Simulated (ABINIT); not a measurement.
# Zero-point renormalisation of the gap of BP by perturbation theory

Wanted: Fan–Migdal and Debye–Waller terms at the band edges of BP, and their convergence with the wavevector mesh.

Calculated with ABINIT 10.8.3; DFT LDA, scalar-relativistic, plane waves, PseudoDojo norm-conserving pseudopotentials.

**1. The starting structure**

The structure is cubic, space group F-43m (No. 216). Conventional cell: a = 4.538 Å, b = 4.538 Å, c = 4.538 Å, α = 90.00°, β = 90.00°, γ = 90.00°. B has 4 P at 1.97 Å nearest. Nearest to P lie 4 B at 1.97 Å. Farther neighbours are not listed.

Coordinates:

```cif
data_structure
_symmetry_space_group_name_H-M 'F-43m'
_symmetry_Int_Tables_number 216
_cell_length_a 4.5380
_cell_length_b 4.5380
_cell_length_c 4.5380
_cell_angle_alpha 90.000
_cell_angle_beta 90.000
_cell_angle_gamma 90.000
_cell_volume 93.45
loop_
_atom_site_label
_atom_site_type_symbol
_atom_site_symmetry_multiplicity
_atom_site_Wyckoff_symbol
_atom_site_fract_x
_atom_site_fract_y
_atom_site_fract_z
_atom_site_occupancy
B1 B 4 a 0.00000 0.00000 0.00000 1
P1 P 4 d 0.25000 0.25000 0.75000 1
```

**2. Ground state**

The ground state, with its potential written out for the Sternheimer part of the self-energy.

The input, gs.abi:

```
# ground state
tolvrs 1.0d-16
prtden 1
prtwf 1

# basis, mesh and filling
ecut 38.0
ngkpt 8 8 8
nshiftk 1
shiftk 0.0 0.0 0.0
istwfk *1
occopt 1
nband 4
nstep 100
diemac 9.0
prtebands 0
prtgsr 0

# cell and atoms
acell 3*1.0 Angstrom
rprim 
    -2.269 0.0 2.269
    0.0 2.269 2.269
    -2.269 2.269 0.0
ntypat 2
znucl 5 15
natom 2
typat 1 2
xred 
    0.0 0.0 0.0
    0.25 0.25 0.25
pp_dirpath "./pseudo"
pseudos "B.upf, P.upf"

prtpot 1
```

On the command line:

```bash
$ OMP_NUM_THREADS=1 mpirun -n 4 abinit gs.abi > gs.log
```

Numbers of over 12 decimals in the logs are rounded to 6 here.

Output:

```text
- input  file    -> gs.abi
- output file    -> gs.abo
- root for input  files -> gsi
- root for output files -> gso

 Symmetries : space group F-4 3 m (#216); Bravais cF (face-center cubic)
================================================================================
 Values of the parameters that define the memory need of the present run
     intxc =       0    ionmov =       0      iscf =       7    lmnmax =       6
     lnmax =       6     mgfft =      36  mpssoang =       3    mqgrid =    3001
[...]
0.04688    0.09375    0.04688    0.02344    0.01172
           xangst      0.0000000000E+00  0.0000000000E+00  0.0000000000E+00
[...]
xcart      0.0000000000E+00  0.0000000000E+00  0.0000000000E+00
                      -2.1438942898E+00  2.1438942898E+00  2.1438942898E+00
             xred      0.0000000000E+00  0.0000000000E+00  0.0000000000E+00
                       2.5000000000E-01  2.5000000000E-01  2.5000000000E-01
            znucl        5.00000   15.00000

================================================================================
[key lines of the parts left out:]
pressure_GPa:  -5.5718E+00
```

Wall time 4 s (4 MPI ranks of Arm Neoverse V1, shared host); peak memory 0.07 GiB; 16 s of CPU time.

Numbers from this step:

```
free energy     : -270.6289 eV
volume per atom : 11.68 Å³
pressure        : -5.572 GPa
```

At -5.6 GPa the cell is away from the equilibrium volume of this level: left free, it would shrink.

**3. Linear response on the coarse mesh**

Phonons and first-order potentials on the 4×4×4 mesh, with the field response for the long-range dipole terms.

The input, dfpt.abi:

```
ndtset 9

# common to the responses
getwfk_filepath "gso_WFK"
nqpt 1
kptopt 3
rfphon 1
rfatpol 1 2
rfdir 1 1 1
tolvrs 1.0d-08
prtpot 1
prtwf 0
prepgkk 0

# d/dk
qpt1 0.0 0.0 0.0
kptopt1 2
rfphon1 0
rfelfd1 2
iscf1 -3
tolvrs1 0.0
tolwfr1 1.0d-18
prtwf1 1
prtpot1 0

# zone centre: displacements and field
qpt2 0.0 0.0 0.0
kptopt2 2
rfelfd2 3
getddk2 1

# the other wavevectors
qpt3 0.25 0.0 0.0
qpt4 0.5 0.0 0.0
qpt5 0.25 0.25 0.0
qpt6 0.5 0.25 0.0
qpt7 -0.25 0.25 0.0
qpt8 0.5 0.5 0.0
qpt9 -0.25 0.5 0.25
getwfq_filepath3 "gso_WFK"
getwfq_filepath4 "gso_WFK"
getwfq_filepath5 "gso_WFK"
getwfq_filepath6 "gso_WFK"
getwfq_filepath7 "gso_WFK"
getwfq_filepath8 "gso_WFK"
getwfq_filepath9 "gso_WFK"

# basis, mesh and filling
ecut 38.0
ngkpt 8 8 8
nshiftk 1
shiftk 0.0 0.0 0.0
istwfk *1
occopt 1
nband 4
nstep 100
diemac 9.0
prtebands 0
prtgsr 0

# cell and atoms
acell 3*1.0 Angstrom
rprim 
    -2.269 0.0 2.269
    0.0 2.269 2.269
    -2.269 2.269 0.0
ntypat 2
znucl 5 15
natom 2
typat 1 2
xred 
    0.0 0.0 0.0
    0.25 0.25 0.25
pp_dirpath "./pseudo"
pseudos "B.upf, P.upf"
```

On the command line:

```bash
$ OMP_NUM_THREADS=1 mpirun -n 4 abinit dfpt.abi > dfpt.log
```

Output:

```text
- input  file    -> dfpt.abi
- output file    -> dfpt.abo
- root for input  files -> dfpti
- root for output files -> dfpto

 DATASET    1 : space group F-4 3 m (#216); Bravais cF (face-center cubic)
================================================================================
 Values of the parameters that define the memory need for DATASET  1 (RF).
     intxc =       0      iscf =      -3    lmnmax =       6     lnmax =       6
     mgfft =      36  mpssoang =       3    mqgrid =    3001     natom =       2
[...]
[...]
                       outvars : Printing only first  50 k-points.
           xangst      0.0000000000E+00  0.0000000000E+00  0.0000000000E+00
[...]
xcart      0.0000000000E+00  0.0000000000E+00  0.0000000000E+00
                      -2.1438942898E+00  2.1438942898E+00  2.1438942898E+00
             xred      0.0000000000E+00  0.0000000000E+00  0.0000000000E+00
                       2.5000000000E-01  2.5000000000E-01  2.5000000000E-01
            znucl        5.00000   15.00000

================================================================================
```

Elapsed: 14 min, on 4 MPI ranks; peak memory 0.14 GiB; 56 min of CPU time.

ε∞:

```
9.48 0.00 0.00
0.00 9.48 0.00
0.00 0.00 9.48
```

The ε∞ is isotropic, 9.48.

**4. Bands for the sum, k-mesh 4×4×4**

The sum over wavevectors needs wavefunctions at k + q, with a few empty bands.

The input, nscf4_14.abi:

```
# bands on the mesh of the sum
iscf -2
getden_filepath "gso_DEN"
tolwfr 1.0d-16
nbdbuf 4
prtwf 1

# basis, mesh and filling
ecut 38.0
ngkpt 4 4 4
nshiftk 1
shiftk 0.0 0.0 0.0
istwfk *1
occopt 1
nband 18
nstep 100
diemac 9.0
prtebands 0
prtgsr 0

# cell and atoms
acell 3*1.0 Angstrom
rprim 
    -2.269 0.0 2.269
    0.0 2.269 2.269
    -2.269 2.269 0.0
ntypat 2
znucl 5 15
natom 2
typat 1 2
xred 
    0.0 0.0 0.0
    0.25 0.25 0.25
pp_dirpath "./pseudo"
pseudos "B.upf, P.upf"
```

On the command line:

```bash
$ OMP_NUM_THREADS=1 mpirun -n 4 abinit nscf4_14.abi > nscf4_14.log
```

Output:

```text
- input  file    -> nscf4_14.abi
- output file    -> nscf4_14.abo
- root for input  files -> nscf4_14i
- root for output files -> nscf4_14o

 Symmetries : space group F-4 3 m (#216); Bravais cF (face-center cubic)
================================================================================
 Values of the parameters that define the memory need of the present run
     intxc =       0    ionmov =       0      iscf =      -2    lmnmax =       6
     lnmax =       6     mgfft =      36  mpssoang =       3    mqgrid =    3001
[...]
typat      1  2
              wtk        0.01563    0.12500    0.06250    0.09375    0.37500    0.18750
                         0.04688    0.09375
           xangst      0.0000000000E+00  0.0000000000E+00  0.0000000000E+00
[...]
xcart      0.0000000000E+00  0.0000000000E+00  0.0000000000E+00
                      -2.1438942898E+00  2.1438942898E+00  2.1438942898E+00
             xred      0.0000000000E+00  0.0000000000E+00  0.0000000000E+00
                       2.5000000000E-01  2.5000000000E-01  2.5000000000E-01
            znucl        5.00000   15.00000

================================================================================
```

The job ended after 3.5 s (4 MPI ranks; peak memory 0.07 GiB).

This step gave:

| Quantity | Value |
| --- | --- |
| gap on the mesh of this run | 1.318 eV |

**5. The electron–phonon self-energy, k-mesh 4×4×4, fine mesh 4×4×4**

The Fan–Migdal and Debye–Waller terms at the band edges. High empty bands enter by the Sternheimer equation, and the divergence of polar coupling at the zone centre is integrated analytically.

The input, eph_q4.abi:

```
# electron-phonon self-energy
optdriver 7
eph_task 4
getddb_filepath "merged_DDB"
getdvdb_filepath "merged_DVDB"
getwfk_filepath "nscf4_14o_WFK"
getpot_filepath "gso_POT"
ddb_ngqpt 4 4 4
eph_ngqpt_fine 4 4 4
eph_stern 1
eph_intmeth 1
zcut 0.01 eV
tmesh 0.0 100.0 9
gw_qprange 0
symsigma 1
eph_frohl_ntheta 12
nfreqsp 241
freqspmax 2.4 eV
prtphdos 0
mixprec 1
boxcutmin 1.1
tolwfr 1.0d-14

# basis, mesh and filling
ecut 38.0
ngkpt 4 4 4
nshiftk 1
shiftk 0.0 0.0 0.0
istwfk *1
occopt 1
nband 14
nstep 100
diemac 9.0
prtebands 0
prtgsr 0

# cell and atoms
acell 3*1.0 Angstrom
rprim 
    -2.269 0.0 2.269
    0.0 2.269 2.269
    -2.269 2.269 0.0
ntypat 2
znucl 5 15
natom 2
typat 1 2
xred 
    0.0 0.0 0.0
    0.25 0.25 0.25
pp_dirpath "./pseudo"
pseudos "B.upf, P.upf"
```

The input, mrgddb.in:

```
merged_DDB
merged
8
dfpto_DS2_DDB
dfpto_DS3_DDB
dfpto_DS4_DDB
dfpto_DS5_DDB
dfpto_DS6_DDB
dfpto_DS7_DDB
dfpto_DS8_DDB
dfpto_DS9_DDB
```

The input, mrgdv.in:

```
merged_DVDB
merged
28
dfpto_DS2_POT1
dfpto_DS2_POT4
dfpto_DS3_POT1
dfpto_DS3_POT2
dfpto_DS3_POT4
dfpto_DS3_POT5
dfpto_DS4_POT1
dfpto_DS4_POT2
dfpto_DS4_POT4
dfpto_DS4_POT5
dfpto_DS5_POT1
dfpto_DS5_POT4
dfpto_DS6_POT1
dfpto_DS6_POT2
dfpto_DS6_POT3
dfpto_DS6_POT4
dfpto_DS6_POT5
dfpto_DS6_POT6
dfpto_DS7_POT1
dfpto_DS7_POT3
dfpto_DS7_POT4
dfpto_DS7_POT6
dfpto_DS8_POT1
dfpto_DS8_POT4
dfpto_DS9_POT1
dfpto_DS9_POT2
dfpto_DS9_POT4
dfpto_DS9_POT5
```

On the command line:

```bash
$ OMP_NUM_THREADS=1 mpirun -n 4 abinit eph_q4.abi > eph_q4.log
```

Output:

```text
- input  file    -> eph_q4.abi
- output file    -> eph_q4.abo
- root for input  files -> eph_q4i
- root for output files -> eph_q4o

 Symmetries : space group F-4 3 m (#216); Bravais cF (face-center cubic)
================================================================================
 Values of the parameters that define the memory need of the present run
     intxc =       0    ionmov =       0      iscf =       7    lmnmax =       6
     lnmax =       6     mgfft =      20  mpssoang =       3    mqgrid =    3001
[...]
tolwfr      1.00000000E-14
            tmesh      0.00000000E+00  1.00000000E+02  9.00000000E+00
            typat      1  2
           xangst      0.0000000000E+00  0.0000000000E+00  0.0000000000E+00
[...]
xcart      0.0000000000E+00  0.0000000000E+00  0.0000000000E+00
                      -2.1438942898E+00  2.1438942898E+00  2.1438942898E+00
             xred      0.0000000000E+00  0.0000000000E+00  0.0000000000E+00
                       2.5000000000E-01  2.5000000000E-01  2.5000000000E-01
             zcut      3.67493222E-04 Hartree
            znucl        5.00000   15.00000

================================================================================
```

Run time: 4.7 s. Hardware: 4 MPI ranks; peak memory 0.08 GiB; 19 s of CPU time.

Bands 1 to 4 are filled. Self energy, by row:

```tsv
T (K)	k1	k2	k3	band	E_KS (eV)	E_QP (eV)	E_QP - E_KS (eV)	Re Sigma(E_KS) (eV)	Im Sigma(E_KS) (eV)	Z	Fan-Migdal (eV)	Debye-Waller (eV)
0	0	0	0	2	7.258	7.293	0.034	0.053	0	0.648	-0.714	0.766
0	0	0	0	3	7.258	7.293	0.034	0.053	0	0.648	-0.714	0.766
0	0	0	0	4	7.258	7.293	0.034	0.053	0	0.648	-0.714	0.766
0	0	0	0	5	10.64	10.61	-0.034	-0.045	-0.001	0.743	-0.495	0.45
0	0	0	0	6	10.64	10.61	-0.034	-0.045	-0.001	0.743	-0.495	0.45
0	0	0	0	7	10.64	10.61	-0.034	-0.045	-0.001	0.743	-0.495	0.45
300	0	0	0	2	7.258	7.295	0.037	0.058	-0.001	0.634	-0.972	1.03
300	0	0	0	3	7.258	7.295	0.037	0.058	-0.001	0.634	-0.972	1.03
300	0	0	0	4	7.258	7.295	0.037	0.058	-0.001	0.634	-0.972	1.03
300	0	0	0	5	10.64	10.61	-0.035	-0.049	-0.001	0.725	-0.674	0.625
300	0	0	0	6	10.64	10.61	-0.035	-0.049	-0.001	0.725	-0.674	0.625
300	0	0	0	7	10.64	10.61	-0.035	-0.049	-0.001	0.725	-0.674	0.625
600	0	0	0	2	7.258	7.304	0.045	0.08	-0.001	0.568	-1.552	1.632
600	0	0	0	3	7.258	7.304	0.045	0.08	-0.001	0.568	-1.552	1.632
600	0	0	0	4	7.258	7.304	0.045	0.08	-0.001	0.568	-1.552	1.632
600	0	0	0	5	10.64	10.6	-0.044	-0.067	-0.002	0.657	-1.078	1.01
600	0	0	0	6	10.64	10.6	-0.044	-0.067	-0.002	0.657	-1.078	1.01
600	0	0	0	7	10.64	10.6	-0.044	-0.067	-0.002	0.657	-1.078	1.01
0	0.5	0.5	0	3	3.155	3.161	0.006	0.007	-0.002	0.836	-0.485	0.493
0	0.5	0.5	0	4	3.155	3.161	0.006	0.007	-0.002	0.836	-0.485	0.493
0	0.5	0.5	0	5	8.577	8.528	-0.048	-0.066	-0.004	0.734	-0.155	0.089
300	0.5	0.5	0	3	3.155	3.168	0.013	0.016	-0.002	0.816	-0.65	0.666
300	0.5	0.5	0	4	3.155	3.168	0.013	0.016	-0.002	0.816	-0.65	0.666
300	0.5	0.5	0	5	8.577	8.526	-0.051	-0.073	-0.005	0.697	-0.208	0.134
600	0.5	0.5	0	3	3.155	3.178	0.023	0.03	-0.003	0.755	-1.028	1.058
600	0.5	0.5	0	4	3.155	3.178	0.023	0.03	-0.003	0.755	-1.028	1.058
600	0.5	0.5	0	5	8.577	8.518	-0.059	-0.098	-0.007	0.597	-0.326	0.228
```

Non-adiabatic Allen-Heine-Cardona theory, fixed cell. Shift of the fundamental gap, on the mass shell against temperature:

```tsv
temperature (K)	shift of the fundamental gap, on the mass shell (meV)
0	-119
100	-119
200	-122
300	-131
400	-145
500	-161
600	-178
700	-197
800	-217
```

**6. Self-energy, k-mesh 8×8×8, fine mesh 8×8×8**

A denser mesh for the sum, with the potentials interpolated from the coarse one.

eph_q8.abi, as its differences from eph_q4.abi of step 5:

```diff
@@ -5,6 +5,6 @@
 getdvdb_filepath "merged_DVDB"
-getwfk_filepath "nscf4_14o_WFK"
+getwfk_filepath "nscf8_14o_WFK"
 getpot_filepath "gso_POT"
 ddb_ngqpt 4 4 4
-eph_ngqpt_fine 4 4 4
+eph_ngqpt_fine 8 8 8
 eph_stern 1
@@ -25,3 +25,3 @@
 ecut 38.0
-ngkpt 4 4 4
+ngkpt 8 8 8
 nshiftk 1
```

On the command line:

```bash
$ OMP_NUM_THREADS=1 mpirun -n 4 abinit eph_q8.abi > eph_q8.log
```

Output:

```text
- input  file    -> eph_q8.abi
- output file    -> eph_q8.abo
- root for input  files -> eph_q8i
- root for output files -> eph_q8o

 Symmetries : space group F-4 3 m (#216); Bravais cF (face-center cubic)
================================================================================
 Values of the parameters that define the memory need of the present run
     intxc =       0    ionmov =       0      iscf =       7    lmnmax =       6
     lnmax =       6     mgfft =      20  mpssoang =       3    mqgrid =    3001
[...]
tolwfr      1.00000000E-14
            tmesh      0.00000000E+00  1.00000000E+02  9.00000000E+00
            typat      1  2
           xangst      0.0000000000E+00  0.0000000000E+00  0.0000000000E+00
[...]
xcart      0.0000000000E+00  0.0000000000E+00  0.0000000000E+00
                      -2.1438942898E+00  2.1438942898E+00  2.1438942898E+00
             xred      0.0000000000E+00  0.0000000000E+00  0.0000000000E+00
                       2.5000000000E-01  2.5000000000E-01  2.5000000000E-01
             zcut      3.67493222E-04 Hartree
            znucl        5.00000   15.00000

================================================================================
```

The job ended after 12 s (4 MPI ranks; peak memory 0.09 GiB; 46 s of CPU time).

Bands 1 to 4 are filled; E_QP and Z are left blank where the level sits near a pole and the linearised equation fails. Self energy, by row:

```tsv
T (K)	k1	k2	k3	band	E_KS (eV)	E_QP (eV)	E_QP - E_KS (eV)	Re Sigma(E_KS) (eV)	Im Sigma(E_KS) (eV)	Z	Fan-Migdal (eV)	Debye-Waller (eV)
0	0	0	0	2	7.258	7.309	0.05	0.056	-0.001	0.892	-0.725	0.781
0	0	0	0	3	7.258	7.309	0.05	0.056	-0.001	0.892	-0.725	0.781
0	0	0	0	4	7.258	7.309	0.05	0.056	-0.001	0.892	-0.725	0.781
0	0	0	0	5	10.64	-	-	-0.03	-0.039	-	-0.49	0.459
0	0	0	0	6	10.64	-	-	-0.03	-0.039	-	-0.49	0.459
0	0	0	0	7	10.64	-	-	-0.03	-0.039	-	-0.49	0.459
300	0	0	0	2	7.258	7.315	0.057	0.065	-0.001	0.879	-1.025	1.089
300	0	0	0	3	7.258	7.315	0.057	0.065	-0.001	0.879	-1.025	1.089
300	0	0	0	4	7.258	7.315	0.057	0.065	-0.001	0.879	-1.025	1.089
300	0	0	0	5	10.64	-	-	-0.035	-0.056	-	-0.698	0.663
300	0	0	0	6	10.64	-	-	-0.035	-0.056	-	-0.698	0.663
300	0	0	0	7	10.64	-	-	-0.035	-0.056	-	-0.698	0.663
600	0	0	0	2	7.258	7.335	0.077	0.092	-0.001	0.835	-1.655	1.748
600	0	0	0	3	7.258	7.335	0.077	0.092	-0.001	0.835	-1.655	1.748
600	0	0	0	4	7.258	7.335	0.077	0.092	-0.001	0.835	-1.655	1.748
600	0	0	0	5	10.64	10.62	-0.028	-0.043	-0.113	0.654	-1.129	1.085
600	0	0	0	6	10.64	10.62	-0.028	-0.043	-0.113	0.654	-1.129	1.085
600	0	0	0	7	10.64	10.62	-0.028	-0.043	-0.113	0.654	-1.129	1.085
0	0.375	0.375	0	3	3.507	3.499	-0.008	-0.009	-0.104	0.964	-0.524	0.515
0	0.375	0.375	0	4	3.507	3.499	-0.008	-0.009	-0.104	0.964	-0.524	0.515
0	0.375	0.375	0	5	8.488	8.44	-0.048	-0.052	-0.001	0.909	-0.287	0.234
300	0.375	0.375	0	3	3.507	3.498	-0.009	-0.012	-0.122	0.789	-0.733	0.722
300	0.375	0.375	0	4	3.507	3.498	-0.009	-0.012	-0.122	0.789	-0.733	0.722
300	0.375	0.375	0	5	8.488	8.434	-0.054	-0.06	-0.002	0.895	-0.402	0.342
600	0.375	0.375	0	3	3.507	3.492	-0.015	-0.029	-0.175	0.522	-1.191	1.162
600	0.375	0.375	0	4	3.507	3.492	-0.015	-0.029	-0.175	0.522	-1.191	1.162
600	0.375	0.375	0	5	8.488	8.413	-0.076	-0.085	-0.004	0.89	-0.648	0.563
```

Non-adiabatic Allen-Heine-Cardona theory, fixed cell. The shift of the fundamental gap, on the mass shell by temperature:

```tsv
temperature (K)	shift of the fundamental gap, on the mass shell (meV)
0	-108
100	-110
200	-114
300	-125
400	-139
500	-157
600	-177
700	-199
800	-220
```

On the mass shell the zero-point shift moves by +11 meV from the mesh before. The band edge has moved to another point of the mesh, so part of the change comes from another state.

**7. The electron–phonon self-energy, k-mesh 16×16×16, fine mesh 16×16×16**

A denser mesh for the sum, with the potentials interpolated from the coarse one.

eph_q16.abi, as its differences from eph_q8.abi of step 6:

```diff
@@ -5,6 +5,6 @@
 getdvdb_filepath "merged_DVDB"
-getwfk_filepath "nscf8_14o_WFK"
+getwfk_filepath "nscf16_14o_WFK"
 getpot_filepath "gso_POT"
 ddb_ngqpt 4 4 4
-eph_ngqpt_fine 8 8 8
+eph_ngqpt_fine 16 16 16
 eph_stern 1
@@ -25,3 +25,3 @@
 ecut 38.0
-ngkpt 8 8 8
+ngkpt 16 16 16
 nshiftk 1
```

On the command line:

```bash
$ OMP_NUM_THREADS=1 mpirun -n 4 abinit eph_q16.abi > eph_q16.log
```

Output:

```text
- input  file    -> eph_q16.abi
- output file    -> eph_q16.abo
- root for input  files -> eph_q16i
- root for output files -> eph_q16o

 Symmetries : space group F-4 3 m (#216); Bravais cF (face-center cubic)
================================================================================
 Values of the parameters that define the memory need of the present run
     intxc =       0    ionmov =       0      iscf =       7    lmnmax =       6
     lnmax =       6     mgfft =      20  mpssoang =       3    mqgrid =    3001
[...]
tolwfr      1.00000000E-14
            tmesh      0.00000000E+00  1.00000000E+02  9.00000000E+00
            typat      1  2
           xangst      0.0000000000E+00  0.0000000000E+00  0.0000000000E+00
[...]
xcart      0.0000000000E+00  0.0000000000E+00  0.0000000000E+00
                      -2.1438942898E+00  2.1438942898E+00  2.1438942898E+00
             xred      0.0000000000E+00  0.0000000000E+00  0.0000000000E+00
                       2.5000000000E-01  2.5000000000E-01  2.5000000000E-01
             zcut      3.67493222E-04 Hartree
            znucl        5.00000   15.00000

================================================================================
```

The job ended after 53 s (4 MPI ranks; peak memory 0.11 GiB).

Bands 1 to 4 are filled; E_QP and Z are left blank where the level sits near a pole and the linearised equation fails. Self energy, by row:

```tsv
T (K)	k1	k2	k3	band	E_KS (eV)	E_QP (eV)	E_QP - E_KS (eV)	Re Sigma(E_KS) (eV)	Im Sigma(E_KS) (eV)	Z	Fan-Migdal (eV)	Debye-Waller (eV)
0	0	0	0	2	7.258	7.312	0.054	0.058	-0.001	0.924	-0.727	0.786
0	0	0	0	3	7.258	7.312	0.054	0.058	-0.001	0.924	-0.727	0.786
0	0	0	0	4	7.258	7.312	0.054	0.058	-0.001	0.924	-0.727	0.786
0	0	0	0	5	10.64	-	-	-0.045	-0.051	-	-0.508	0.462
0	0	0	0	6	10.64	-	-	-0.045	-0.051	-	-0.508	0.462
0	0	0	0	7	10.64	-	-	-0.045	-0.051	-	-0.508	0.462
300	0	0	0	2	7.258	7.323	0.065	0.068	-0.002	0.958	-1.058	1.125
300	0	0	0	3	7.258	7.323	0.065	0.068	-0.002	0.958	-1.058	1.125
300	0	0	0	4	7.258	7.323	0.065	0.068	-0.002	0.958	-1.058	1.125
300	0	0	0	5	10.64	-	-	-0.049	-0.063	-	-0.735	0.686
300	0	0	0	6	10.64	-	-	-0.049	-0.063	-	-0.735	0.686
300	0	0	0	7	10.64	-	-	-0.049	-0.063	-	-0.735	0.686
600	0	0	0	2	7.258	-	-	0.098	-0.008	-	-1.722	1.82
600	0	0	0	3	7.258	-	-	0.098	-0.008	-	-1.722	1.82
600	0	0	0	4	7.258	-	-	0.098	-0.008	-	-1.722	1.82
600	0	0	0	5	10.64	-	-	-0.07	-0.098	-	-1.201	1.131
600	0	0	0	6	10.64	-	-	-0.07	-0.098	-	-1.201	1.131
600	0	0	0	7	10.64	-	-	-0.07	-0.098	-	-1.201	1.131
0	0.4375	0.4375	0	3	3.243	-	-	-0.005	-0.044	-	-0.513	0.509
0	0.4375	0.4375	0	4	3.243	-	-	-0.005	-0.044	-	-0.513	0.509
0	0.4375	0.4375	0	5	8.47	8.426	-0.045	-0.047	-0.001	0.949	-0.226	0.179
300	0.4375	0.4375	0	3	3.243	-	-	0	-0.057	-	-0.733	0.732
300	0.4375	0.4375	0	4	3.243	-	-	0	-0.057	-	-0.733	0.732
300	0.4375	0.4375	0	5	8.47	8.417	-0.053	-0.056	-0.001	0.946	-0.329	0.273
600	0.4375	0.4375	0	3	3.243	-	-	0.003	-0.088	-	-1.185	1.188
600	0.4375	0.4375	0	4	3.243	-	-	0.003	-0.088	-	-1.185	1.188
600	0.4375	0.4375	0	5	8.47	8.394	-0.076	-0.083	-0.002	0.92	-0.54	0.457
```

Non-adiabatic Allen-Heine-Cardona theory, fixed cell. Table of shift of the fundamental gap, on the mass shell by temperature:

```tsv
temperature (K)	shift of the fundamental gap, on the mass shell (meV)
0	-105
100	-107
200	-113
300	-124
400	-140
500	-160
600	-181
700	-203
800	-227
```

On the mass shell the zero-point shift moves by +3 meV from the mesh before. The band edge has moved to another point of the mesh, so part of the change comes from another state.

(Continued in part 2 of 2.)

[Launcher and loader lines and one remark on files are left out of these logs.]

[Logs are printed without paths, hosts, clocks, repeated set-up lines and the standing remarks that a program may print on its own settings, such as how far it seeks lower states.]

[Hosts, paths, dates, database ids (printed as entryN), source tags and the programs' standing remarks are cut or masked in the printed files.]
